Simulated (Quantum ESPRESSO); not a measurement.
# Bands by layer and vacuum level of the (110) face of hcp Be (28-atom slab), part 2 of 8

Wanted: the bands by layer, the work function or ionisation potential, and valence spectra of the (110) face of hcp Be (28-atom slab).

Quantum ESPRESSO 7.5; DFT, PBEsol, plane waves, ultrasoft GBRV pseudopotentials, scalar-relativistic.

So far: The structure; Relaxation.

### 3. Self-consistent run

The self-consistent run comes first.

Input file scf.in:

```
&control
  calculation = 'scf'
  prefix = 'pes'
  outdir = './tmp'
  pseudo_dir = './pp'
  tprnfor = .true.
/
&system
  ibrav = 0
  nat = 28
  ntyp = 1
  ecutwfc = 40.0
  ecutrho = 200.0
  occupations = 'smearing'
  nbnd = 76
  smearing = 'fd'
  degauss = 0.00367
/
&electrons
  conv_thr = 1.7e-07
  mixing_beta = 0.3
  electron_maxstep = 120
  mixing_mode = 'local-TF'
/
ATOMIC_SPECIES
Be 9.0122 be_pbesol_v1.4.uspp.F.UPF
CELL_PARAMETERS angstrom
 3.584199780 0.000000000 0.000000000
 0.000000000 3.958254040 0.000000000
 0.000000000 0.000000000 28.854449820
ATOMIC_POSITIONS crystal
Be 0.750000000 0.339951140 0.752961180
Be 0.250000000 0.660048860 0.752961180
Be 0.750000000 0.840738460 0.718329230
Be 0.250000000 0.159261540 0.718329230
Be 0.750000000 0.332341740 0.678033790
Be 0.250000000 0.667658260 0.678033790
Be 0.750000000 0.833045210 0.638113310
Be 0.250000000 0.166954790 0.638113310
Be 0.750000000 0.333333330 0.599001190
Be 0.250000000 0.666666670 0.599001190
Be 0.750000000 0.833333330 0.559400720
Be 0.250000000 0.166666670 0.559400720
Be 0.750000000 0.333333330 0.519800240
Be 0.250000000 0.666666670 0.519800240
Be 0.750000000 0.833333330 0.480199760
Be 0.250000000 0.166666670 0.480199760
Be 0.750000000 0.333333330 0.440599280
Be 0.250000000 0.666666670 0.440599280
Be 0.750000000 0.833333330 0.400998810
Be 0.250000000 0.166666670 0.400998810
Be 0.750000000 0.333045210 0.361886690
Be 0.250000000 0.666954790 0.361886690
Be 0.750000000 0.832341740 0.321966210
Be 0.250000000 0.167658260 0.321966210
Be 0.750000000 0.340738460 0.281670770
Be 0.250000000 0.659261540 0.281670770
Be 0.750000000 0.839951140 0.247038820
Be 0.250000000 0.160048860 0.247038820
K_POINTS automatic
10 10 1 0 0 0
```

Started as:

```sh
$ OMP_NUM_THREADS=1 mpirun -n 4 pw.x -nk 4 -in scf.in > scf.out
```

Log:

```text
[banner, memory and clock lines left out]
Program PWSCF v.7.5 starts

          URL

     Message from routine setup:
     using ibrav=0 with symmetry is DISCOURAGED, use correct ibrav instead

     G-vector sticks info

     bravais-lattice index     =            0
     lattice parameter (alat)  =       6.7732  a.u.
     unit-cell volume          =    2762.5190 (a.u.)^3
     number of atoms/cell      =           28
     number of atomic types    =            1
     number of electrons       =       112.00
     number of Kohn-Sham states=           76
     kinetic-energy cutoff     =      40.0000  Ry
     charge density cutoff     =     200.0000  Ry
     scf convergence threshold =      1.7E-07
     mixing beta               =       0.3000
     number of iterations used =            8  local-TF  mixing
     Exchange-correlation= SLA  PW   PSX  PSC
                           (   1   4  10   8   0   0   0)

     celldm(1)=   6.773156  celldm(2)=   0.000000  celldm(3)=   0.000000
     celldm(4)=   0.000000  celldm(5)=   0.000000  celldm(6)=   0.000000

     crystal axes: (cart. coord. in units of alat)
               a(1) = (   1.000000   0.000000   0.000000 )
               a(2) = (   0.000000   1.104362   0.000000 )
               a(3) = (   0.000000   0.000000   8.050458 )

     reciprocal axes: (cart. coord. in units 2 pi/alat)
               b(1) = (  1.000000  0.000000  0.000000 )
               b(2) = (  0.000000  0.905500  0.000000 )
               b(3) = (  0.000000  0.000000  0.124217 )

     PseudoPot. # 1 for Be read from file:
     ./pp/be_pbesol_v1.4.uspp.F.UPF
     Pseudo is Ultrasoft, Zval =  4.0
     Generated by new atomic code, or converted to UPF format
     Using radial grid of  769 points,  6 beta functions with:
                l(1) =   0
                l(2) =   0
                l(3) =   0
                l(4) =   1
                l(5) =   1
                l(6) =   2
     Q(r) pseudized with 10 coefficients,  rinner =    1.000   1.000   1.000
                                                       1.000   1.000

     atomic species   valence    mass     pseudopotential
     Be                4.00     9.01220     Be( 1.00)

      8 Sym. Ops., with inversion, found ( 6 have fractional translation)

   Cartesian axes

     site n.     atom                  positions (alat units)
         1        Be     tau(   1) = (   0.7500000   0.3754291   6.0616824  )
         2        Be     tau(   2) = (   0.2500000   0.7289329   6.0616824  )
         3        Be     tau(   3) = (   0.7500000   0.9284796   5.7828793  )
         4        Be     tau(   4) = (   0.2500000   0.1758824   5.7828793  )
         5        Be     tau(   5) = (   0.7500000   0.3670256   5.4584826  )
         6        Be     tau(   6) = (   0.2500000   0.7373364   5.4584826  )
         7        Be     tau(   7) = (   0.7500000   0.9199835   5.1371044  )
         8        Be     tau(   8) = (   0.2500000   0.1843785   5.1371044  )
         9        Be     tau(   9) = (   0.7500000   0.3681207   4.8222339  )
        10        Be     tau(  10) = (   0.2500000   0.7362413   4.8222339  )
        11        Be     tau(  11) = (   0.7500000   0.9203017   4.5034320  )
        12        Be     tau(  12) = (   0.2500000   0.1840603   4.5034320  )
        13        Be     tau(  13) = (   0.7500000   0.3681207   4.1846300  )
        14        Be     tau(  14) = (   0.2500000   0.7362413   4.1846300  )
        15        Be     tau(  15) = (   0.7500000   0.9203017   3.8658280  )
        16        Be     tau(  16) = (   0.2500000   0.1840603   3.8658280  )
[...]
21        Be     tau(  21) = (   0.7500000   0.3678025   2.9133536  )
        22        Be     tau(  22) = (   0.2500000   0.7365595   2.9133536  )
        23        Be     tau(  23) = (   0.7500000   0.9192066   2.5919755  )
        24        Be     tau(  24) = (   0.2500000   0.1851554   2.5919755  )
        25        Be     tau(  25) = (   0.7500000   0.3762986   2.2675787  )
        26        Be     tau(  26) = (   0.2500000   0.7280634   2.2675787  )
        27        Be     tau(  27) = (   0.7500000   0.9276101   1.9887756  )
        28        Be     tau(  28) = (   0.2500000   0.1767519   1.9887756  )

     number of k points=    36  Fermi-Dirac smearing, width (Ry)=  0.0037
                       cart. coord. in units 2pi/alat
        k(    1) = (   0.0000000   0.0000000   0.0000000), wk =   0.0200000
        k(    2) = (   0.0000000   0.0905500   0.0000000), wk =   0.0400000
        k(    3) = (   0.0000000   0.1811000   0.0000000), wk =   0.0400000
        k(    4) = (   0.0000000   0.2716501   0.0000000), wk =   0.0400000
        k(    5) = (   0.0000000   0.3622001   0.0000000), wk =   0.0400000
        k(    6) = (   0.0000000  -0.4527501   0.0000000), wk =   0.0200000
        k(    7) = (   0.1000000   0.0000000   0.0000000), wk =   0.0400000
        k(    8) = (   0.1000000   0.0905500   0.0000000), wk =   0.0800000
        k(    9) = (   0.1000000   0.1811000   0.0000000), wk =   0.0800000
        k(   10) = (   0.1000000   0.2716501   0.0000000), wk =   0.0800000
        k(   11) = (   0.1000000   0.3622001   0.0000000), wk =   0.0800000
        k(   12) = (   0.1000000  -0.4527501   0.0000000), wk =   0.0400000
        k(   13) = (   0.2000000   0.0000000   0.0000000), wk =   0.0400000
        k(   14) = (   0.2000000   0.0905500   0.0000000), wk =   0.0800000
        k(   15) = (   0.2000000   0.1811000   0.0000000), wk =   0.0800000
        k(   16) = (   0.2000000   0.2716501   0.0000000), wk =   0.0800000
[...]
k(   29) = (   0.4000000   0.3622001   0.0000000), wk =   0.0800000
        k(   30) = (   0.4000000  -0.4527501   0.0000000), wk =   0.0400000
        k(   31) = (  -0.5000000   0.0000000   0.0000000), wk =   0.0200000
        k(   32) = (  -0.5000000   0.0905500   0.0000000), wk =   0.0400000
        k(   33) = (  -0.5000000   0.1811000   0.0000000), wk =   0.0400000
        k(   34) = (  -0.5000000   0.2716501   0.0000000), wk =   0.0400000
        k(   35) = (  -0.5000000   0.3622001   0.0000000), wk =   0.0400000
        k(   36) = (  -0.5000000  -0.4527501   0.0000000), wk =   0.0200000

     Dense  grid:   131919 G-vectors     FFT dimensions: (  32,  36, 250)

     Smooth grid:    94395 G-vectors     FFT dimensions: (  30,  32, 225)

     Initial potential from superposition of free atoms

     starting charge     111.9955, renormalised to     112.0000

     negative rho (up, down):  1.870E-04 0.000E+00
     Starting wfcs are  140 randomized atomic wfcs

[...]
4.4964   4.5847   5.6425   5.7346   5.7361   5.9322   6.2871   6.6101
     6.8005   6.8035   7.0194   7.6681

          k = 0.0000 0.0906 0.0000 ( 11831 PWs)   bands (ev):

   -96.4386 -96.4386 -96.4285 -96.4284 -96.1117 -96.1030 -96.0965 -96.0951
   -96.0928 -96.0926 -96.0878 -96.0874 -96.0873 -96.0855 -96.0847 -96.0847
   -96.0815 -96.0813 -96.0755 -96.0754 -96.0606 -96.0606 -96.0554 -96.0553
   -95.6450 -95.6450 -95.6346 -95.6346  -8.1166  -7.7866  -7.2575  -6.5479
    -5.6358  -4.5092  -3.2327  -2.6134  -2.2474  -1.9150  -1.6312  -1.2091
    -0.9767  -0.8143  -0.4984  -0.1828  -0.0834   0.6484   0.6569   0.9841
     1.1033   1.3193   1.5074   1.7259   2.1828   2.5381   2.5916   3.0617
[...]
6.7496   6.8181   6.8718   6.9378

          k = 0.0000 0.1811 0.0000 ( 11771 PWs)   bands (ev):

[...]
6.4969   7.0064   7.0818   7.1525

          k = 0.0000 0.2717 0.0000 ( 11803 PWs)   bands (ev):

[...]
6.6615   6.8634   7.3655   7.4826

          k = 0.0000 0.3622 0.0000 ( 11783 PWs)   bands (ev):

[...]
7.4315   7.4397   7.5966   7.6655

          k = 0.0000-0.4528 0.0000 ( 11776 PWs)   bands (ev):

[...]
7.1533   7.1533   8.7028   8.7034

          k = 0.1000 0.0000 0.0000 ( 11821 PWs)   bands (ev):

[...]
6.6138   6.7502   7.1121   7.5546

          k = 0.1000 0.0906 0.0000 ( 11815 PWs)   bands (ev):

[...]
6.6667   7.0157   7.1446   7.2651

          k = 0.1000 0.1811 0.0000 ( 11786 PWs)   bands (ev):

[...]
6.6554   7.2245   7.2717   7.3343

          k = 0.1000 0.2717 0.0000 ( 11780 PWs)   bands (ev):

[...]
6.7744   7.0535   7.6370   7.6587

          k = 0.1000 0.3622 0.0000 ( 11781 PWs)   bands (ev):

[...]
7.7190   7.7309   7.7708   8.0799

          k = 0.1000-0.4528 0.0000 ( 11766 PWs)   bands (ev):

[...]
7.5196   7.5196   8.3210   8.3210

          k = 0.2000 0.0000 0.0000 ( 11790 PWs)   bands (ev):

[...]
6.8458   6.9414   6.9972   7.3145

          k = 0.2000 0.0906 0.0000 ( 11798 PWs)   bands (ev):

[...]
7.0237   7.0742   7.3393   7.3488

          k = 0.2000 0.1811 0.0000 ( 11804 PWs)   bands (ev):

[...]
7.0434   7.3124   7.4552   7.5325

          k = 0.2000 0.2717 0.0000 ( 11796 PWs)   bands (ev):

[...]
7.1337   7.2651   7.5397   8.0440

          k = 0.2000 0.3622 0.0000 ( 11760 PWs)   bands (ev):

[...]
k = 0.2000-0.4528 0.0000 ( 11744 PWs)   bands (ev):

[...]
k = 0.3000 0.0000 0.0000 ( 11846 PWs)   bands (ev):

[...]
k = 0.3000 0.0906 0.0000 ( 11820 PWs)   bands (ev):

[...]
k = 0.3000 0.1811 0.0000 ( 11847 PWs)   bands (ev):

[...]
k = 0.3000 0.2717 0.0000 ( 11807 PWs)   bands (ev):

[...]
k = 0.3000 0.3622 0.0000 ( 11772 PWs)   bands (ev):

[...]
k = 0.3000-0.4528 0.0000 ( 11748 PWs)   bands (ev):

[...]
k = 0.4000 0.0000 0.0000 ( 11854 PWs)   bands (ev):

[...]
k = 0.4000 0.0906 0.0000 ( 11846 PWs)   bands (ev):

[...]
k = 0.4000 0.1811 0.0000 ( 11845 PWs)   bands (ev):

[...]
k = 0.4000 0.2717 0.0000 ( 11815 PWs)   bands (ev):

[...]
k = 0.4000 0.3622 0.0000 ( 11766 PWs)   bands (ev):

[...]
8.7444   8.9880   9.3249   9.3947

          k = 0.4000-0.4528 0.0000 ( 11786 PWs)   bands (ev):

[...]
9.4594   9.4594  10.1163  10.1163

          k =-0.5000 0.0000 0.0000 ( 11830 PWs)   bands (ev):

[...]
7.0608   7.0608   7.5004   7.5004

          k =-0.5000 0.0906 0.0000 ( 11872 PWs)   bands (ev):

[...]
7.3519   7.3519   7.5047   7.5047

          k =-0.5000 0.1811 0.0000 ( 11860 PWs)   bands (ev):

[...]
7.7735   7.7735   8.1441   8.1441

          k =-0.5000 0.2717 0.0000 ( 11814 PWs)   bands (ev):

[...]
7.8504   7.8504   8.6093   8.6093

          k =-0.5000 0.3622 0.0000 ( 11766 PWs)   bands (ev):

[...]
9.4366   9.4366   9.6089   9.6089

          k =-0.5000-0.4528 0.0000 ( 11712 PWs)   bands (ev):

[...]
-96.0904 -96.0904 -96.0904 -96.0904 -96.0887 -96.0887 -96.0887 -96.0887
   -96.0797 -96.0797 -96.0797 -96.0797 -96.0598 -96.0598 -96.0598 -96.0598
   -95.6397 -95.6397 -95.6397 -95.6397  -4.2600  -4.2600  -4.2600  -4.2600
    -3.9359  -3.9359  -3.9359  -3.9359  -3.4235  -3.4235  -3.4235  -3.4235
    -2.7646  -2.7646  -2.7646  -2.7646  -1.9722  -1.9722  -1.9722  -1.9722
    -1.1330  -1.1330  -1.1330  -1.1330   0.0681   0.0681   0.0681   0.0681
     3.8243   3.8243   3.8244   3.8244   5.1631   5.1631   5.1631   5.1631
     6.6060   6.6060   6.6060   6.6060   8.2625   8.2625   8.2625   8.2625
     9.8349   9.8349   9.8349   9.8349

     the Fermi energy is     2.9243 ev

!    total energy              =    -786.47326083 Ry
     estimated scf accuracy    <       0.00000014 Ry
     smearing contrib. (-TS)   =      -0.00176312 Ry
     internal energy E=F+TS    =    -786.47149771 Ry

     The total energy is F=E-TS. E is the sum of the following terms:
     one-electron contribution =   -6131.97372818 Ry
     hartree contribution      =    2954.40624837 Ry
     xc contribution           =    -138.51616947 Ry
     ewald contribution        =    2529.61215157 Ry

     convergence has been achieved in  15 iterations

     Forces acting on atoms (cartesian axes, Ry/au):

     atom    1 type  1   force =     0.00000000   -0.00275932   -0.00080573
     atom    2 type  1   force =     0.00000000    0.00275932   -0.00080573
     atom    3 type  1   force =    -0.00000000   -0.00062300   -0.00105486
     atom    4 type  1   force =     0.00000000    0.00062300   -0.00105486
     atom    5 type  1   force =    -0.00000000    0.00118466   -0.00012036
     atom    6 type  1   force =     0.00000000   -0.00118466   -0.00012036
     atom    7 type  1   force =     0.00000000    0.00083109   -0.00082246
     atom    8 type  1   force =    -0.00000000   -0.00083109   -0.00082246
     atom    9 type  1   force =     0.00000000    0.00184717   -0.00274710
     atom   10 type  1   force =     0.00000000   -0.00184717   -0.00274710
     atom   11 type  1   force =     0.00000000   -0.00031160   -0.00011571
     atom   12 type  1   force =     0.00000000    0.00031160   -0.00011571
     atom   13 type  1   force =    -0.00000000    0.00002447    0.00032306
     atom   14 type  1   force =     0.00000000   -0.00002447    0.00032306
     atom   15 type  1   force =     0.00000000    0.00002447   -0.00032306
     atom   16 type  1   force =     0.00000000   -0.00002447   -0.00032306
[...]
atom   21 type  1   force =    -0.00000000    0.00083109    0.00082246
     atom   22 type  1   force =     0.00000000   -0.00083109    0.00082246
     atom   23 type  1   force =     0.00000000    0.00118466    0.00012036
     atom   24 type  1   force =     0.00000000   -0.00118466    0.00012036
     atom   25 type  1   force =    -0.00000000   -0.00062300    0.00105486
     atom   26 type  1   force =     0.00000000    0.00062300    0.00105486
     atom   27 type  1   force =     0.00000000   -0.00275932    0.00080573
     atom   28 type  1   force =     0.00000000    0.00275932    0.00080573

     Total force =     0.009741     Total SCF correction =     0.000688

     XML data file, charge density, pseudopotentials, collected wavefunctions

                                        0.00s GPU  (     787 calls)
```

The job ended after 6.4 min (4 MPI ranks of Arm Neoverse V1, shared host; 26 min of CPU time).

Numbers from this step:

| Property | Result |
| --- | --- |
| free energy | -10700.5138 eV |
| Fermi energy | 2.924 eV |

### 4. Planar potential and vacuum level

pp.x writes the bare plus Hartree potential and average.x takes its planar mean, whose flat part in the vacuum is the vacuum level.

Input file pp.in:

```
&inputpp
  prefix = 'pes'
  outdir = './tmp'
  filplot = 'v.dat'
  plot_num = 11
/
```

Input file average.in:

```
1
v.dat
1.0
400
3
3.779
```

Started as:

```sh
$ OMP_NUM_THREADS=1 pp.x -in pp.in > pp.out
$ OMP_NUM_THREADS=1 average.x < average.in > average.out
```

Log:

```text
[banner, memory and clock lines left out]
Program POST-PROC v.7.5 starts

          URL

     ./tmp/pes.save/

     IMPORTANT: XC functional enforced from input :
     Exchange-correlation= PBESOL
                           (   1   4  10   8   0   0   0)
     Any further DFT definition will be discarded
     Please, verify this is what you really want

     G-vector sticks info

     negative rho (up, down):  1.540E-04 0.000E+00

     Calling punch_plot, plot_num =  11
     Writing data to file  v.dat
     Message from routine chdens:
     namelist plot not found or invalid, exiting
```

Wall time 1.9 s (1 MPI rank).

Numbers from this step:

* work function, upper face: 4.032 eV
* work function, lower face: 4.032 eV

From the Fermi level. Table of planar mean, electrostatic potential by z:

z (Å), planar mean, electrostatic potential (eV) and a bar from the least value:
```
        0       4.03 ##############################
        1       4.03 ##############################
        2       4.03 ##############################
        3       4.03 ##############################
        4       4.02 ##############################
        5       3.90 ##############################
        6       2.49 ##########################
        7      -4.81 ####
        8      -5.86 #
        9      -5.72 ##
       10      -5.65 ##
       11      -5.77 ##
       12      -5.75 ##
       13      -5.89 #
       14      -5.72 ##
       15      -5.60 ##
       16      -5.71 ##
       17      -5.88 #
       18      -5.88 #
       19      -5.51 ##
       20      -5.50 ##
       21      -6.35 
       22      -4.31 ######
       23       2.94 ###########################
       24       3.94 ##############################
       25       4.02 ##############################
       26       4.03 ##############################
       27       4.03 ##############################
       28       4.03 ##############################
```

(Part 2 of 8 ends here.)

[Logs are printed without paths, hosts, clocks, repeated set-up lines and the standing remarks that a program may print on its own settings, such as how far it seeks lower states.]

[Hosts, paths, dates, database ids (printed as entryN), source tags and the programs' standing remarks are cut or masked in the printed files.]

[Maps of the electrostatic potential energy from the unnamed code leave out the sawtooth potential of an applied field or a dipole correction, so their vacuum need not be flat; work functions include it.]
